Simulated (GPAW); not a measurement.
Planning a run of GPAW 26.7.0 on NaI (Fm-3m). The input:

```python
import json
import numpy as np
from gpaw.mpi import world
from gpaw.response.g0w0 import G0W0

gw = G0W0('full.gpw',
    filename='gw',
    kpts=[0],
    bands=(5, 9),
    ecut=80,
    nbands=110,
    integrate_gamma='1BZ',
    ppa=True)
gw.calculate()
res = {mode: {k: v for k, v in r.items() if k != 'sigma_eskwn'}
       for mode, r in gw.all_results.items()}

if world.rank == 0:
    with open('result.json', 'w') as f:
        json.dump(res, f, default=lambda x: x.tolist())
```

```sh
mpirun -n 4 gpaw python run.py
```

The stored states that it reads are on a 4×4×4 mesh. Symmetry: Fm-3m, No. 225, cubic system. Conventional cell: a = 6.473 Å, b = 6.473 Å, c = 6.473 Å, α = 90.00°, β = 90.00°, γ = 90.00°. Nearest to Na lie 6 I at 3.24 Å. Nearest to I lie 6 Na at 3.24 Å. Farther neighbours and most contacts between anions are not listed.

Question: How long will it take on 4 MPI ranks of Arm Neoverse V2, shared host, and how much memory?

It took 2.3 min; on shared hardware allow 70 s to 4.7 min. Peak host memory was 1.1 GiB.

The screening grows as filled bands × empty bands × pairs of k points, times the square of the screening basis for the matrix.

[Paths, hosts, dates, memory and timing lines, banners, echoed tables and standing remarks are left out of the program output.]

[Logs are printed without paths, hosts, clocks, repeated set-up lines and the standing remarks that a program may print on its own settings, such as how far it seeks lower states.]

[Runs of the session that timed out or met a known fault of the program may be left out.]

[Hosts, paths, dates, database ids (printed as entryN), source tags and the programs' standing remarks are cut or masked in the printed files.]
